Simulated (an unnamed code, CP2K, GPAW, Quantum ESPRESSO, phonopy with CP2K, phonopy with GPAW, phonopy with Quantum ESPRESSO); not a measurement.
**TlBr (Fm-3m): frozen phonons in the unit cell**

Aim: the zone-centre modes of TlBr (Fm-3m) from the forces on displaced atoms, in more than one program.

Calculated with the unnamed code; DFT LDA, scalar-relativistic, plane waves, PAW (first level).

**1. Set-up**

Symmetry: Fm-3m, No. 225, cubic system. Conventional cell: a = 6.684 Å, b = 6.684 Å, c = 6.684 Å, α = 90.00°, β = 90.00°, γ = 90.00°. Nearest to Tl lie 6 Br at 3.34 Å. Nearest to Br lie 6 Tl at 3.34 Å. Farther neighbours and most contacts between anions are not listed.

**2. A first look**

A cheap run with smearing and empty bands tells whether the crystal has a gap, which sets the smearing width and the k meshes later on.

The input, input.yaml:

```yaml
crystal:
  lattice:
    - [-3.34204176, 0.0, 3.34204176]
    - [0.0, 3.34204176, 3.34204176]
    - [-3.34204176, 3.34204176, 0.0]
  atoms:
    - { symbol: Tl, position: [0.0, 0.0, 0.0] }
    - { symbol: Br, position: [0.5, 0.5, 0.5] }
kpoints:
  mp_grid: { grid: [6, 6, 6] }
hamiltonian:
  xc: lda
scf:
  occupations: { method: gaussian, width: 0.1 }
output:
  forces: true
  stress: true
  eigenvalues: true
```

Run with:

```
> dft run input.yaml --threads 2 --pin off --max-ram 5120MiB --backend cpu --events-out ev --progress --plain --runs-dir out
```

Numbers of over 12 decimals in the logs are rounded to 6 here.

The program printed:

```text
Engine: dft, aarch64-unknown-linux-gnu
Pseudopotentials: kind: paw
Pseudopotential: Tl, paw, valence charge 13, recommended cutoff 420 eV (normal), Tl.paw
Pseudopotential: Br, paw, valence charge 7, recommended cutoff 420 eV (normal), Br.paw
Functional definition: SPW92
  exchange = slater_x
  correlation = pw_c
Crystal: 2 atoms, lattice volume = 74.656 Å³
Basis set: ecut = 420 eV, 1459 PW (Γ)
Bands: 14, of which v1, the nominal top of the filled ones, is band 10 counted from 1 (9 counted from 0)
Symmetry: 48 space group operations
Space group: Fm-3m (ITA 225), of the structure as read, at distance tolerance 4.2e-5 Å
k-points: 16 of 216
Non-local potential: Tl, projectors of the file, l = 0: 2, l = 1: 2, l = 2: 2, l = 3: 1
Non-local potential: Br, projectors of the file, l = 0: 2, l = 1: 2, l = 2: 2
PAW form: soft (Blöchl's): semilocal exchange-correlation on the pseudo side does not see the compensation charge
[...]
E_ewald      = -1290.255146
  E_core_change = 0.064950  (= ΣΔE_core)
  E_smearing   = -0.000000  (= −TS)
  E_closure    = -0.000000  (closes the sum)
  Σ components = -13841.818981   (vs F -13841.818981, Δ=0.00e0)
--- Forces (eV/Å), atoms counted from 1 ---
  atom   1  Tl     0.00000000     0.00000000    -0.00000000
  atom   2  Br    -0.00000000    -0.00000000     0.00000000
  max |Σ_I F_I| component: 7.31e-31 eV/Å
--- Stress (GPa, compression-positive) ---
       -2.345592       0.000000       0.000000
       -0.000000      -2.345592       0.000000
       -0.000000       0.000000      -2.345592
  P = ⅓ Tr σ = -2.3456 GPa (-23.456 kbar)
--- Band table (eV; the first three rows and the last of 16) ---
  k-point 0: bands = [... 6 lower, -1.0195, 1.7269, 1.7269, 1.7269, 9.3408, 9.3408, 9.3408, 11.3017]
  k-point 1: bands = [... 6 lower, -1.2958, 1.7634, 1.7634, 2.1066, 7.7676, 8.6234, 8.6234, 10.9972]
  k-point 2: bands = [... 6 lower, -1.7311, 1.8436, 1.8436, 2.8400, 6.0392, 7.6813, 7.6813, 11.2737]
  k-point 15: bands = [... 6 lower, -1.0751, 0.5225, 0.9518, 2.1418, 7.5190, 8.2366, 8.2470, 10.8413]
[key lines of the parts left out:]
SCF converged after 6 iterations
Free energy (F): -13841.818981 eV
Fermi energy:    4.275244 eV
```

Wall time 0.54 s (2 threads of Arm Neoverse V2, shared host); peak memory 0.31 GiB.

Worked out from the results:

```yaml
pressure: -2.346 GPa
gap_on_the_k_mesh: 1.952 eV
volume_per_atom: 37.33 Å³
```

A gap of 2.0 eV opens on this mesh, so the crystal is taken as an insulator; the start stands at -2.3 GPa.

**3. Relaxing the cell and atoms**

Harmonic phonons need atoms free of forces, and the cell at zero pressure is wanted, so the reference level first brings cell and atoms to rest.

input.yaml, the sections that differ from step 2:

```yaml
scf:
  occupations: { method: gaussian, width: 0.02 }
relax:
  adjacent_minimum: "off"
  f_tol: 0.005
  max_steps: 80
  cell: { stress_tol: 0.05 }
# crystal, kpoints, hamiltonian, output: as in step 2
```

The program printed:

```text
[...]
Crystal: 2 atoms, lattice volume = 74.656 Å³
Basis set: ecut = 420 eV, 1459 PW (Γ)
Bands: 14, of which v1, the nominal top of the filled ones, is band 10 counted from 1 (9 counted from 0)
Symmetry: 48 space group operations
[...]
k-points: 16 of 216
[...]
SCF iter   1: F=—  HF=-13841.824732 eV  |F-HF|=—  |Δ(HF+E_count)|=         —  Δρ=4.03e-3  dr2=1.19e-2  ethr=1.77e-3  ⟨swp⟩=6.6  Hψ=1286  notcnv=0
[...]
SCF iter   6: F=-13841.818981 eV  HF=-13841.818981 eV  |F-HF|=6.01e-9  |Δ(HF+E_count)|=   1.19e-8  Δρ=3.64e-6  dr2=9.58e-9  ethr=5.00e-10  ⟨swp⟩=5.9  Hψ=1089  notcnv=0
SCF 1 converged in 6 iterations: F = -13841.818981 eV  dr2 = 9.58e-9
[...]
relax step   1: F+E_penalty+E_count = -13841.81898088 eV  Δ(F+E_penalty+E_count) = +0.000e0 eV  max|allowed force component| = 1.193e-29 eV/Å  Δτ_max = 0.0000 Å  P = -2.346 GPa  Ω = 74.656 Å³  (6 SCF iters, dr2 threshold 1.00e-7 eV, accepted)
[...]
relax step   2: F+E_penalty+E_count = -13841.87824153 eV  Δ(F+E_penalty+E_count) = -5.926e-2 eV  max|allowed force component| = 1.538e-29 eV/Å  Δτ_max = 0.0000 Å  P = -1.098 GPa  Ω = 69.371 Å³  energy of the carried Pulay correction = +7.722e-4 eV  (5 SCF iters, dr2 threshold 2.00e-7 eV, accepted)
[...]
relax step   4: F+E_penalty+E_count = -13841.89006422 eV  Δ(F+E_penalty+E_count) = -8.681e-4 eV  max|allowed force component| = 2.136e-30 eV/Å  Δτ_max = 0.0000 Å  P = -0.035 GPa  Ω = 66.298 Å³  energy of the carried Pulay correction = +1.258e-3 eV  (5 SCF iters, dr2 threshold 2.00e-7 eV, accepted)
[...]
relax step   5: F+E_penalty+E_count = -13841.88886028 eV  Δ(F+E_penalty+E_count) = +1.204e-3 eV  max|allowed force component| = 4.010e-30 eV/Å  Δτ_max = 0.0000 Å  P = -0.039 GPa  Ω = 66.298 Å³  stress off target by 3.91e-2 GPa  SCF on the basis re-selected at this cell (its energy is not comparable with the rows above)  (6 SCF iters)
basis re-selected at this cell: Δ(F+E_penalty+E_count) = +1.204e-3 eV, ΔP = -0.004 GPa vs the last step (what re-selecting the basis moved, of the pressure what is left beyond the Pulay correction that the steps carried, after the strain that the cell walked since its last selection, with what the two solves' SCF thresholds leave and, on support functions, any second-order correction that the steps lacked; it is no m [...]
SCF converged after 6 iterations
Free energy (F): -13841.888860 eV
[...]
Internal energy: -13841.888860 eV  (E = F + TS)
E sigma→0 (E₀):  -13841.888860 eV
Fermi energy:    5.623833 eV
[...]
--- Stress (GPa, compression-positive) ---
       -0.039070      -0.000000      -0.000000
        0.000000      -0.039070      -0.000000
       -0.000000      -0.000000      -0.039070
  P = ⅓ Tr σ = -0.0391 GPa (-0.391 kbar)
--- Band table (eV; the first three rows and the last of 16) ---
  k-point 0: bands = [... 6 lower, 0.2534, 2.6770, 2.6770, 2.6770, 11.0604, 11.0604, 11.0604, 12.5881]
  k-point 1: bands = [... 6 lower, -0.2023, 2.7315, 2.7315, 3.2455, 9.2622, 10.1429, 10.1429, 12.3535]
  k-point 2: bands = [... 6 lower, -0.8458, 2.8514, 2.8514, 4.2317, 7.3266, 9.0178, 9.0178, 12.7136]
  k-point 15: bands = [... 6 lower, -0.0240, 1.2158, 1.7329, 3.3185, 8.9768, 9.6797, 9.8437, 12.3709]
--- Relaxed structure (4 steps of the walk, 4 accepted, 1 SCFs on fresh bases) ---
  F+E_penalty+E_count = -13841.88886028 eV   max|allowed force component| = 4.010e-30 eV/Å   (the final SCF, on the basis selected at the relaxed cell)
  cell:  # Å, volume = 66.2978 Å³
    - [-3.212351, 0, 3.212351]
    - [0, 3.212351, 3.212351]
    - [-3.212351, 3.212351, 0]
  atoms:
    - { symbol: Tl, position: [0, 0, 0] }
    - { symbol: Br, position: [0.5, 0.5, 0.5] }
```

Run time: 2.6 s. Hardware: 2 threads; peak memory 0.33 GiB; 4.9 s of CPU time.

Relaxation path:

| step | energy less that of the first step (eV) | largest force component (eV/Å) | pressure (GPa) | volume (Å³) |
| --- | --- | --- | --- | --- |
| 1 | 0.0000 | 0.0000 | -2.35 | 74.66 |
| 2 | -0.0593 | 0.0000 | -1.10 | 69.37 |
| 3 | -0.0702 | 0.0000 | 0.37 | 65.31 |
| 4 | -0.0711 | 0.0000 | -0.03 | 66.30 |
| 5* | -0.0699 | 0.0000 | -0.04 | 66.30 |

Relaxation steps marked * repeat the geometry before them on a plane-wave basis chosen anew for their cell, so energy and pressure can jump there.

The run keeps the 48 symmetry operations that it works with, so distortions that break them were not tested.

| conventional cell, symmetrised | before | after | change |
| --- | --- | --- | --- |
| a (Å) | 6.684 | 6.425 | -3.9 % |
| b (Å) | 6.684 | 6.425 | -3.9 % |
| c (Å) | 6.684 | 6.425 | -3.9 % |
| volume (Å³/atom) | 37.33 | 33.15 | -11.2 % |

The relaxed structure:

```xyz
2
Lattice="-3.2124 0.0000 3.2124 0.0000 3.2124 3.2124 -3.2124 3.2124 0.0000" Properties=species:S:1:pos:R:3 pbc="T T T"
Tl    0.0000    0.0000    0.0000
Br   -3.2124    3.2124    3.2124
```

Numbers from this step:

| Quantity | Value |
| --- | --- |
| pressure | -0.03907 GPa |
| gap on the k-mesh | 1.496 eV |
| volume per atom | 33.15 Å³ |

**4. Relaxing the cell and atoms**

The search is taken up again from its last cell.

input.yaml, the sections that differ from step 3:

```yaml
crystal:
  lattice:
    - [-3.2123508538, 0.0, 3.2123508538]
    - [0.0, 3.2123508538, 3.2123508538]
    - [-3.2123508538, 3.2123508538, 0.0]
  atoms:
    - { symbol: Tl, position: [0.0, 0.0, 0.0] }
    - { symbol: Br, position: [0.5, 0.5, 0.5] }
# kpoints, hamiltonian, scf, output, relax: as in step 3
```

The program printed:

```text
[...]
Crystal: 2 atoms, lattice volume = 66.298 Å³
Basis set: ecut = 420 eV, 1291 PW (Γ)
Bands: 14, of which v1, the nominal top of the filled ones, is band 10 counted from 1 (9 counted from 0)
Symmetry: 48 space group operations
[...]
k-points: 16 of 216
[...]
SCF iter   1: F=—  HF=-13841.895394 eV  |F-HF|=—  |Δ(HF+E_count)|=         —  Δρ=4.39e-3  dr2=1.36e-2  ethr=1.77e-3  ⟨swp⟩=6.8  Hψ=1289  notcnv=0
[...]
SCF iter   6: F=-13841.888860 eV  HF=-13841.888860 eV  |F-HF|=1.53e-9  |Δ(HF+E_count)|=   6.29e-9  Δρ=1.86e-6  dr2=1.74e-9  ethr=4.04e-10  ⟨swp⟩=3.2  Hψ=970  notcnv=0
SCF 1 converged in 6 iterations: F = -13841.888860 eV  dr2 = 1.74e-9
[...]
relax step   1: F+E_penalty+E_count = -13841.88886028 eV  Δ(F+E_penalty+E_count) = +0.000e0 eV  max|allowed force component| = 3.077e-29 eV/Å  Δτ_max = 0.0000 Å  P = -0.039 GPa  Ω = 66.298 Å³  (6 SCF iters, dr2 threshold 1.00e-7 eV, accepted)
[...]
eigensolver tolerance schedule: the retry pair's looser diagonalisation over-reported the residual by 19302.76 of it (diagonalisation noise at an unbounded share of the residual, at the tolerance the schedule requests for it); recorded, not acted on — ethr = c·dr2/N_el stays at c = 1.0e-1
[...]
SCF 2 converged in 4 iterations: F = -13841.888860 eV  dr2 = 3.76e-12
relax step   2: F+E_penalty+E_count = -13841.88886028 eV  Δ(F+E_penalty+E_count) = -2.801e-10 eV  max|allowed force component| = 1.867e-29 eV/Å  Δτ_max = 0.0000 Å  P = -0.039 GPa  Ω = 66.298 Å³  stress off target by 3.91e-2 GPa  SCF on the basis re-selected at this cell (its energy is not comparable with the rows above)  (4 SCF iters)
basis re-selected at this cell: Δ(F+E_penalty+E_count) = -2.801e-10 eV, ΔP = +0.000 GPa vs the last step (what re-selecting the basis moved, of the pressure what is left beyond the Pulay correction that the steps carried, after the strain that the cell walked since its last selection, with what the two solves' SCF thresholds leave and, on support functions, any second-order correction that the steps lacked; it is no  [...]
SCF converged after 4 iterations
Free energy (F): -13841.888860 eV
[...]
Internal energy: -13841.888860 eV  (E = F + TS)
E sigma→0 (E₀):  -13841.888860 eV
Fermi energy:    5.623834 eV
[...]
--- Stress (GPa, compression-positive) ---
       -0.039069      -0.000000      -0.000000
       -0.000000      -0.039069       0.000000
       -0.000000       0.000000      -0.039069
  P = ⅓ Tr σ = -0.0391 GPa (-0.391 kbar)
--- Band table (eV; the first three rows and the last of 16) ---
  k-point 0: bands = [... 6 lower, 0.2534, 2.6770, 2.6770, 2.6770, 11.0604, 11.0604, 11.0604, 12.5881]
  k-point 1: bands = [... 6 lower, -0.2023, 2.7315, 2.7315, 3.2455, 9.2622, 10.1429, 10.1429, 12.3535]
  k-point 2: bands = [... 6 lower, -0.8458, 2.8514, 2.8514, 4.2317, 7.3266, 9.0178, 9.0178, 12.7136]
  k-point 15: bands = [... 6 lower, -0.0240, 1.2158, 1.7329, 3.3185, 8.9768, 9.6797, 9.8437, 12.3709]
--- Relaxed structure (1 steps of the walk, 1 accepted, 1 SCFs on fresh bases) ---
[...]
cell:  # Å, volume = 66.2978 Å³
    - [-3.2123508538, 0.0, 3.2123508538]
    - [0.0, 3.2123508538, 3.2123508538]
    - [-3.2123508538, 3.2123508538, 0.0]
  atoms:
    - { symbol: Tl, position: [0.0, 0.0, 0.0] }
    - { symbol: Br, position: [0.500000, 0.500000, 0.500000] }
```

The job ended after 1 s (2 threads; peak memory 0.33 GiB).

Little changed from the start: no atom moved by 0.005 Å and no cell edge by 0.1 %.

**5. Tight relaxation**

Linear response wants forces and stress near zero, so the relaxation is tightened. Mesh or smearing change with it, which can move the cell a little.

input.yaml, the sections that differ from step 4:

```yaml
scf:
  occupations: { method: fixed }
relax:
  adjacent_minimum: "off"
  f_tol: 0.001
  max_steps: 60
  cell: { stress_tol: 0.01 }
# crystal, kpoints, hamiltonian, output: as in step 4
```

The program printed:

```text
[...]
Crystal: 2 atoms, lattice volume = 66.298 Å³
Basis set: ecut = 420 eV, 1291 PW (Γ)
Bands: 14, of which v1, the nominal top of the filled ones, is band 10 counted from 1 (9 counted from 0)
Symmetry: 48 space group operations
[...]
k-points: 16 of 216
[...]
SCF iter   1: F=—  HF=-13841.895774 eV  |F-HF|=—  |Δ(HF+E_count)|=         —  Δρ=4.40e-3  dr2=1.36e-2  ethr=1.77e-3  ⟨swp⟩=5.1  Hψ=1051  notcnv=0  defer=20
[...]
SCF iter   6: F=-13841.888860 eV  HF=-13841.888860 eV  |F-HF|=1.10e-9  |Δ(HF+E_count)|=   5.76e-9  Δρ=1.82e-6  dr2=1.21e-9  ethr=3.86e-10  ⟨swp⟩=6.0  Hψ=1392  notcnv=0
SCF 1 converged in 6 iterations: F = -13841.888860 eV  dr2 = 1.21e-9
[...]
relax step   1: F+E_penalty+E_count = -13841.88886028 eV  Δ(F+E_penalty+E_count) = +0.000e0 eV  max|allowed force component| = 2.321e-29 eV/Å  Δτ_max = 0.0000 Å  P = -0.039 GPa  Ω = 66.298 Å³  (6 SCF iters, dr2 threshold 1.00e-7 eV, accepted)
[...]
relax step   2: F+E_penalty+E_count = -13841.88888484 eV  Δ(F+E_penalty+E_count) = -2.456e-5 eV  max|allowed force component| = 2.163e-29 eV/Å  Δτ_max = 0.0000 Å  P = -0.009 GPa  Ω = 66.221 Å³  energy of the carried Pulay correction = +1.309e-5 eV  (4 SCF iters, dr2 threshold 3.82e-9 eV, accepted)
[...]
relax step   3: F+E_penalty+E_count = -13841.88886150 eV  Δ(F+E_penalty+E_count) = +2.334e-5 eV  max|allowed force component| = 1.433e-29 eV/Å  Δτ_max = 0.0000 Å  P = -0.009 GPa  Ω = 66.221 Å³  stress off target by 8.53e-3 GPa  SCF on the basis re-selected at this cell (its energy is not comparable with the rows above)  (5 SCF iters)
[...]
SCF converged after 5 iterations
Free energy (F): -13841.888861 eV
[...]
Internal energy: -13841.888861 eV  (E = F + TS)
E sigma→0 (E₀):  -13841.888861 eV
Fermi energy:    4.892546 eV
[...]
--- Stress (GPa, compression-positive) ---
       -0.008531       0.000000      -0.000000
        0.000000      -0.008531      -0.000000
       -0.000000      -0.000000      -0.008531
  P = ⅓ Tr σ = -0.0085 GPa (-0.085 kbar)
--- Band table (eV; the first three rows and the last of 16) ---
  k-point 0: bands = [... 6 lower, 0.2668, 2.6870, 2.6870, 2.6870, 11.0782, 11.0782, 11.0782, 12.6015]
  k-point 1: bands = [... 6 lower, -0.1910, 2.7417, 2.7417, 3.2577, 9.2776, 10.1586, 10.1586, 12.3676]
  k-point 2: bands = [... 6 lower, -0.8368, 2.8621, 2.8621, 4.2464, 7.3401, 9.0316, 9.0316, 12.7285]
  k-point 15: bands = [... 6 lower, -0.0134, 1.2231, 1.7411, 3.3310, 8.9919, 9.6942, 9.8603, 12.3871]
--- Relaxed structure (2 steps of the walk, 2 accepted, 1 SCFs on fresh bases) ---
[...]
cell:  # Å, volume = 66.2207 Å³
    - [-3.211106, 0, 3.211106]
    - [0, 3.211106, 3.211106]
    - [-3.211106, 3.211106, 0]
  atoms:
    - { symbol: Tl, position: [0, 0, 0] }
    - { symbol: Br, position: [0.500000, 0.500000, 0.500000] }
```

It took 1.4 s on 2 threads; peak memory 0.33 GiB.

Little changed from the start: no atom moved by 0.005 Å and no cell edge by 0.1 %.

Worked out from the results:

```
pressure          : -0.008531 GPa
gap on the k-mesh : 1.491 eV
volume per atom   : 33.11 Å³
```

The pressure is down to 0.009 GPa, small enough for phonons.

(Continued in part 2 of 3.)

[Host names and launcher messages were left out of these logs when they were recorded.]

[Logs are printed without paths, hosts, clocks, repeated set-up lines and the standing remarks that a program may print on its own settings, such as how far it seeks lower states.]

[Hosts, paths, dates, database ids (printed as entryN), source tags and the programs' standing remarks are cut or masked in the printed files.]

[This study's Quantum ESPRESSO runs used version 7.5.]
